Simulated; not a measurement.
## Screened interactions in TmOBr (P4/nmm)

Wanted: the parameters of a Hubbard-Kanamori model for TmOBr (P4/nmm).

Method: non-magnetic LDA, then constrained RPA, plane waves, PAW.

### Step 1. Starting point

The structure is tetragonal, space group P4/nmm (No. 129). Conventional cell: a = 3.765 Å, b = 3.765 Å, c = 8.517 Å, α = 90.00°, β = 90.00°, γ = 90.00°. Nearest to Tm lie 4 O at 2.18 Å and 5 Br at 3.13 to 3.86 Å and 8 Tm at 3.45 to 3.76 Å. Nearest to Br lie 5 Tm at 3.13 to 3.86 Å. O has 4 Tm at 2.18 Å nearest. Farther neighbours and most contacts between anions are not listed.

The cell and positions are those that the Materials Project relaxed with its own functionals (PBE, PBE+U or r2SCAN), kept fixed. The program's search for lower electronic states was switched off, so nothing shows that the state found is the lowest. Spin-orbit coupling is left out unless a step names it. The default PAW set here is soft_2. Its files were made with PBE.

### Step 2. LDA bands and orbital weights

This step: DFT, LDA, plane waves, PAW.

input.yaml reads:

```yaml
crystal:
  lattice:
    - [3.76460034, 0.0, 0.0]
    - [0.0, 3.76460034, 0.0]
    - [0.0, 0.0, 8.51676282]
  atoms:
    - { symbol: Tm, position: [0.0, 0.5, 0.12923207] }
    - { symbol: Tm, position: [0.5, 0.0, 0.87076793] }
    - { symbol: Br, position: [0.0, 0.5, 0.67636967] }
    - { symbol: Br, position: [0.5, 0.0, 0.32363033] }
    - { symbol: O, position: [0.0, 0.0, 0.0] }
    - { symbol: O, position: [0.5, 0.5, 0.0] }
kpoints:
  mp_grid: { grid: [6, 6, 4] }
  band_path:
    path:
      - [[0.0, 0.0, 0.0], [0.0, 0.5, 0.0], [0.5, 0.5, 0.0], [0.0, 0.0, 0.0], [0.0, 0.0, 0.5], [0.0, 0.5, 0.5], [0.5, 0.5, 0.5], [0.0, 0.0, 0.5]]
      - [[0.0, 0.5, 0.0], [0.0, 0.5, 0.5]]
      - [[0.5, 0.5, 0.0], [0.5, 0.5, 0.5]]
    npoints: 10
hamiltonian:
  xc: lda
scf:
  occupations: { method: gaussian, width: 0.08 }
  n_extra_bands: 28
  max_iter: 150
  lower_state_search: "off"
output:
  eigenvalues: true
  fatbands: true
  write_density: true
  write_potential: true
  elf: true
  volumetric_format: npy
```

On the command line:

```console
$ dft run input.yaml --threads 4 --pin off --max-ram 9216MiB --backend cpu --events-out ev --progress --plain --runs-dir out
```

Numbers of over 12 decimals in the logs are rounded to 6 here.

The log of the run:

```text
Tm: projections on atomic orbitals take those of the free atom [Kr 4d10] 4f13 5s2 5p6 5d0 6s2, of charge +0.00 (hamiltonian.pseudopotentials.projection_atoms); the dataset's partial waves leave at most 2.0e-4 of an orbital's norm unspanned inside its sphere
scf.n_extra_bands = 28 over 36 filled bands (N_el = 72.0): the run solves 64 bands
Engine: dft, aarch64-unknown-linux-gnu
Pseudopotentials: kind: paw
Pseudopotential: Tm, paw, valence charge 23, recommended cutoff 420 eV (normal), Tm.paw
Pseudopotential: Br, paw, valence charge 7, recommended cutoff 420 eV (normal), Br.paw
Pseudopotential: O, paw, valence charge 6, recommended cutoff 420 eV (normal), O.paw
Functional definition: SPW92
  exchange = slater_x
  correlation = pw_c
Crystal: 6 atoms, lattice volume = 120.701 Å³
Basis set: ecut = 420 eV, 2357 PW (Γ)
Bands: 64, of which v1, the nominal top of the filled ones, is band 36 counted from 1 (35 counted from 0)
Symmetry: 16 space group operations
Space group: P4/nmm (ITA 129), of the structure as read, at distance tolerance 4.9e-5 Å
k-points: 30 of 144
Non-local potential: Tm, projectors of the file, l = 0: 3, l = 1: 2, l = 2: 2, l = 3: 3
Non-local potential: Br, projectors of the file, l = 0: 2, l = 1: 2, l = 2: 2
Non-local potential: O, projectors of the file, l = 0: 2, l = 1: 2, l = 2: 1
PAW form: soft (Blöchl's): semilocal exchange-correlation on the pseudo side does not see the compensation charge
PAW frozen core: Tm, regenerated for the run's functional, and the local potential with it (the file was generated under x = pbe(κ = 0.804, μ = 0.219515), c = pbe(β = 0.066725))
PAW frozen core: Br, regenerated for the run's functional, and the local potential with it (the file was generated under x = pbe(κ = 0.804, μ = 0.219515), c = pbe(β = 0.066725))
PAW frozen core: O, regenerated for the run's functional, and the local potential with it (the file was generated under x = pbe(κ = 0.804, μ = 0.219515), c = pbe(β = 0.066725))
PAW one-centre angular grid: Tm, 590 points (default); XC on 64 Gauss nodes
PAW one-centre angular grid: Br, 110 points (default); XC on 64 Gauss nodes
PAW one-centre angular grid: O, 110 points (default); XC on 64 Gauss nodes
Initial density: superposition of atomic densities (neutral atoms: chi_scale 0, normalization atom), corrected by the library's trained network
Initial wavefunctions: pseudopotential atomic-orbital guess
Functional: x = slater, c = lda
SCF iter   1: F=—  HF=-31872.550118 eV  |F-HF|=—  |Δ(HF+E_count)|=         —  Δρ=3.87e-2  dr2=1.56e0  ethr=1.77e-3  ⟨swp⟩=5.6  Hψ=9039  notcnv=0  defer=382
preconditioner: auto → LDOS  [metal: Δε(μ)=0.006 eV  Ē_g=16.542 eV  σ=0.080 eV  W_gap=0.04  n_scr=38 (ndim 8)  ℏωp=27.9 eV  f_vac=0.108  D(μ)=30.00/eV (n_scr^D=602)  β→1.0]
SCF iter   2: F=—  HF=-31872.719891 eV  |F-HF|=—  |Δ(HF+E_count)|=   1.70e-1  Δρ=4.10e-2  dr2=4.71e-1  ethr=1.77e-3  ⟨swp⟩=2.0  Hψ=2466  notcnv=0  defer=569
SCF iter   3: F=—  HF=-31872.501062 eV  |F-HF|=—  |Δ(HF+E_count)|=   2.19e-1  Δρ=2.37e-2  dr2=2.63e-1  ethr=6.54e-4  ⟨swp⟩=1.4  Hψ=1422  notcnv=0  defer=571
SCF iter   4: F=—  HF=-31872.518628 eV  |F-HF|=—  |Δ(HF+E_count)|=   1.76e-2  Δρ=2.93e-2  dr2=4.62e-1  ethr=3.66e-4  ⟨swp⟩=2.0  Hψ=2424  notcnv=0  defer=576
SCF iter   5: F=—  HF=-31872.426498 eV  |F-HF|=—  |Δ(HF+E_count)|=   9.21e-2  Δρ=1.39e-2  dr2=2.04e-1  ethr=3.66e-4  ⟨swp⟩=1.0  Hψ=1607  notcnv=0  defer=576
SCF iter   6: F=—  HF=-31872.416646 eV  |F-HF|=—  |Δ(HF+E_count)|=   9.85e-3  Δρ=8.96e-3  dr2=8.34e-2  ethr=2.84e-4  ⟨swp⟩=1.0  Hψ=1345  notcnv=0  defer=576
SCF iter   7: F=—  HF=-31872.412661 eV  |F-HF|=—  |Δ(HF+E_count)|=   3.99e-3  Δρ=8.50e-3  dr2=6.58e-2  ethr=1.16e-4  ⟨swp⟩=1.2  Hψ=1371  notcnv=0  defer=576
SCF iter   8: F=—  HF=-31872.409796 eV  |F-HF|=—  |Δ(HF+E_count)|=   2.86e-3  Δρ=5.31e-3  dr2=2.49e-2  ethr=9.14e-5  ⟨swp⟩=1.1  Hψ=1636  notcnv=0  defer=576
SCF iter   9: F=—  HF=-31872.409453 eV  |F-HF|=—  |Δ(HF+E_count)|=   3.43e-4  Δρ=5.42e-3  dr2=2.97e-2  ethr=3.46e-5  ⟨swp⟩=1.3  Hψ=1639  notcnv=0  defer=571
SCF iter  10: F=—  HF=-31872.408179 eV  |F-HF|=—  |Δ(HF+E_count)|=   1.27e-3  Δρ=3.55e-3  dr2=1.33e-2  ethr=3.46e-5  ⟨swp⟩=1.0  Hψ=1527  notcnv=0  defer=571
SCF iter  11: F=—  HF=-31872.407791 eV  |F-HF|=—  |Δ(HF+E_count)|=   3.88e-4  Δρ=2.99e-3  dr2=9.84e-3  ethr=1.85e-5  ⟨swp⟩=1.1  Hψ=1494  notcnv=0  defer=571
SCF iter  12: F=—  HF=-31872.407065 eV  |F-HF|=—  |Δ(HF+E_count)|=   7.26e-4  Δρ=1.10e-3  dr2=1.21e-3  ethr=1.37e-5  ⟨swp⟩=1.2  Hψ=1430  notcnv=0  defer=571
SCF iter  13: F=—  HF=-31872.407178 eV  |F-HF|=—  |Δ(HF+E_count)|=   1.12e-4  Δρ=1.35e-3  dr2=1.93e-3  ethr=1.68e-6  ⟨swp⟩=1.6  Hψ=1687  notcnv=0  defer=571
SCF iter  14: F=—  HF=-31872.407043 eV  |F-HF|=—  |Δ(HF+E_count)|=   1.34e-4  Δρ=7.17e-4  dr2=4.70e-4  ethr=1.68e-6  ⟨swp⟩=1.0  Hψ=1349  notcnv=0  defer=571
SCF iter  15: F=—  HF=-31872.407025 eV  |F-HF|=—  |Δ(HF+E_count)|=   1.87e-5  Δρ=2.97e-4  dr2=7.80e-5  ethr=6.53e-7  ⟨swp⟩=1.1  Hψ=1352  notcnv=0  defer=571
SCF iter  16: F=—  HF=-31872.407024 eV  |F-HF|=—  |Δ(HF+E_count)|=   9.48e-7  Δρ=9.35e-5  dr2=6.62e-6  ethr=1.08e-7  ⟨swp⟩=1.9  Hψ=1823  notcnv=0  defer=571
SCF iter  17: F=—  HF=-31872.407024 eV  |F-HF|=—  |Δ(HF+E_count)|=   7.36e-7  Δρ=3.44e-5  dr2=8.39e-7  ethr=9.19e-9  ⟨swp⟩=2.4  Hψ=2173  notcnv=0  defer=571
SCF iter  18: F=—  HF=-31872.407024 eV  |F-HF|=—  |Δ(HF+E_count)|=   2.57e-8  Δρ=2.24e-5  dr2=3.07e-7  ethr=1.17e-9  ⟨swp⟩=1.7  Hψ=1673  notcnv=0  defer=571
SCF iter  19: F=-31872.407024 eV  HF=-31872.407024 eV  |F-HF|=2.48e-8  |Δ(HF+E_count)|=   3.51e-8  Δρ=3.87e-6  dr2=2.70e-8  ethr=1.39e-10  ⟨swp⟩=11.0  Hψ=11018  notcnv=0
SCF 1 converged in 19 iterations: F = -31872.407024 eV  dr2 = 2.70e-8
  greatest PAW one-centre occupation: 0.990 electrons in one spin orbital (limit 2), on the Tm atom at site 1 (counted from 0), in its partial waves of l = 0
NSCF: frozen V_eff on 93 k-points
SCF converged after 19 iterations
Free energy (F): -31872.407024 eV
Harris-Foulkes:  -31872.407024 eV  (|F-HF|=2.48e-8)
Internal energy: -31872.274237 eV  (E = F + TS)
E sigma→0 (E₀):  -31872.340631 eV
Entropy (-TS):   -0.132787 eV (-22.131 meV/atom)
Fermi energy:    7.535750 eV
--- Per-component energies (eV) ---
  E_band       = -107.777706
  E_kinetic    = 1345.946941
  E_local      = -19360.460354  (includes V_loc(G=0)·N_el)
  E_nonlocal   = 3170.982246
  E_hartree    = 8430.104617
  E_xc         = -1009.451409
  E_vxc        = -802.616992  (∫ρ·V_xc dr)
  E_paw        = -19237.448840  (= ΣΔE_a)
  E_vpaw       = -1321.852336  (= ΣTr[D̂ρ^β])
  E_aug_tail   = 0.005165  (compensation charges beyond the density's cutoff)
  E_ewald      = -5216.615015
  E_core_change = 4.662413  (= ΣΔE_core)
  E_smearing   = -0.132787  (= −TS)
  E_closure    = 0.000000  (closes the sum)
  Σ components = -31872.407024   (vs F -31872.407024, Δ=0.00e0)
--- Band table (eV; the first three rows and the last of 30) ---
  k-point 0: bands = [... 32 lower, 7.3731, 7.3731, 7.3732, 7.5908, 7.6283, 7.6283, 11.5581, 11.6188, ... 24 higher]
  k-point 1: bands = [... 32 lower, 7.3807, 7.3807, 7.3856, 7.5133, 7.6252, 7.6252, 11.6334, 11.8938, ... 24 higher]
  k-point 2: bands = [... 32 lower, 7.3868, 7.3868, 7.4144, 7.4401, 7.6221, 7.6221, 11.7634, 12.1316, ... 24 higher]
  k-point 29: bands = [... 32 lower, 7.4868, 7.4868, 7.5714, 7.5714, 7.6198, 7.6198, 12.3584, 12.3584, ... 24 higher]
```

It took 15 s on 4 threads of Arm Neoverse V2, shared host; peak memory 0.7 GiB; 57 s of CPU time.

Reading the cycles: dr2 is the Hartree energy of the density residual (eV), the measure of convergence; HF is the Harris–Foulkes estimate of the energy, which meets the free energy F at convergence.

The electronic bands at the labelled points (eV, zero at the Fermi level):

```csv
point,band 33,band 34,band 35,band 36,band 37,band 38,band 39,band 40
Γ,-0.16,-0.16,-0.16,0.06,0.09,0.09,4.02,4.08
halfway,-0.19,-0.16,-0.16,-0.02,0.04,0.05,5.15,5.21
X,-0.19,-0.19,-0.02,-0.02,-0.02,-0.02,5.45,5.45
halfway,-0.11,-0.11,0.00,0.00,0.02,0.02,4.82,4.82
M,-0.06,-0.06,0.04,0.04,0.08,0.08,4.69,4.69
halfway,-0.12,-0.10,-0.09,-0.06,-0.03,0.11,4.99,5.18
Γ,-0.16,-0.16,-0.16,0.06,0.09,0.09,4.02,4.08
halfway,-0.16,-0.16,-0.15,-0.02,0.09,0.09,4.10,4.36
Z,-0.15,-0.15,-0.12,-0.10,0.09,0.09,4.23,4.60
halfway,-0.19,-0.17,-0.13,-0.03,0.03,0.06,5.19,5.53
R,-0.19,-0.19,-0.02,-0.02,-0.01,-0.01,5.37,5.37
halfway,-0.10,-0.10,-0.04,-0.04,0.02,0.02,5.17,5.17
A,-0.05,-0.05,0.04,0.04,0.08,0.08,4.82,4.82
halfway,-0.19,-0.10,-0.09,-0.02,0.01,0.10,5.08,5.52
Z,-0.15,-0.15,-0.12,-0.10,0.09,0.09,4.23,4.60
jump to X,-0.19,-0.19,-0.02,-0.02,-0.02,-0.02,5.45,5.45
halfway,-0.19,-0.19,-0.02,-0.02,-0.01,-0.01,5.41,5.41
R,-0.19,-0.19,-0.02,-0.02,-0.01,-0.01,5.37,5.37
jump to M,-0.06,-0.06,0.04,0.04,0.08,0.08,4.69,4.69
halfway,-0.05,-0.05,0.04,0.04,0.08,0.08,4.75,4.75
A,-0.05,-0.05,0.04,0.04,0.08,0.08,4.82,4.82
```

Of the projections kept (Tm 5d, Tm 4f, Br 4p, O 2p), the largest for each band there; the rest of the weight can lie on other orbitals:

```csv
point,band 33,band 34,band 35,band 36,band 37,band 38,band 39,band 40
Γ,Tm 4f 0.94,Tm 4f 0.94,Tm 4f 0.95,Tm 4f 0.63,Tm 4f 0.70,Tm 4f 0.70,Tm 5d 0.20,Tm 5d 0.22
X,Tm 4f 0.94,Tm 4f 0.94,Tm 4f 0.84,Tm 4f 0.84,Tm 4f 0.74,Tm 4f 0.74,Tm 5d 0.69,Tm 5d 0.69
M,Tm 4f 0.84,Tm 4f 0.84,Tm 4f 0.80,Tm 4f 0.80,Tm 4f 0.75,Tm 4f 0.75,Tm 5d 0.64,Tm 5d 0.64
Γ,Tm 4f 0.94,Tm 4f 0.94,Tm 4f 0.95,Tm 4f 0.63,Tm 4f 0.70,Tm 4f 0.70,Tm 5d 0.20,Tm 5d 0.22
Z,Tm 4f 0.89,Tm 4f 0.89,Tm 4f 0.91,Tm 4f 0.88,Tm 4f 0.72,Tm 4f 0.72,Tm 5d 0.17,Tm 5d 0.35
R,Tm 4f 0.93,Tm 4f 0.93,Tm 4f 0.83,Tm 4f 0.83,Tm 4f 0.74,Tm 4f 0.74,Tm 5d 0.65,Tm 5d 0.65
```

Valence density in the ac plane at fractional y = 0.000, with atoms of Tm and Br and O within 0.2 Å of it. It is the smooth field of the valence electrons, not physical close to the nuclei.

Ten steps, logarithmic in the rise over the least value, from '_' (0 e/Å³) to '@' (45 e/Å³), each cell a mean:
```
++++--....::----::::..::--++
----::..::==**##**==::..::--
........--**@@@@%%++--......
______..--**%%@@%%++--..____
________::--++++==--..______
__________..::::....________
____________________________
____________________________
____________________________
____________________________
____________________________
____________________________
______________..____________
________....::::::....______
______..::::::::::::..______
______..::::....::::::..____
______..::::....::::::..____
______..::::::::::::....____
________....::::::....______
____________________________
____________________________
::::..__________________..::
====::..______________..--==
**++--....__________..::==++
```
Columns run along a (3.8 Å), rows up along c (8.5 Å). Atoms in or near the plane, at fractional coordinates: Tm at (0.50, 0.87), Br at (0.50, 0.32), O at (0.00, 0.00).

ELF in the ac plane at fractional y = 0.000, with atoms of Tm and Br and O within 0.2 Å of it. It is the smooth field of the valence electrons, not physical close to the nuclei.

Ten even steps from '0' (0.01) to '9' (0.89), each cell a mean:
```
68842366532687
88624788873368
64226853686125
11037864786101
00015788874100
00001345421000
00000000000000
00000000000000
00000000000000
00000000000000
00000000000000
00002355431000
00146889876300
01379999998630
02689965799851
02699500169851
02699500179852
02589865799841
01368999998520
00024677653100
43210122210123
87631000001468
88862000003788
36872011003886
```
Columns run along a (3.8 Å), rows up along c (8.5 Å). Atoms in or near the plane, at fractional coordinates: Tm at (0.50, 0.87), Br at (0.50, 0.32), O at (0.00, 0.00).

(Part 1 of 2 ends here.)

[Paths, hosts, dates, memory and timing lines, banners, echoed tables and standing remarks are left out of the program output.]

[Logs are printed without paths, hosts, clocks, repeated set-up lines and the standing remarks that a program may print on its own settings, such as how far it seeks lower states.]

[Runs of the session that timed out or met a known fault of the program may be left out.]

[Hosts, paths, dates, database ids (printed as entryN), source tags and the programs' standing remarks are cut or masked in the printed files.]
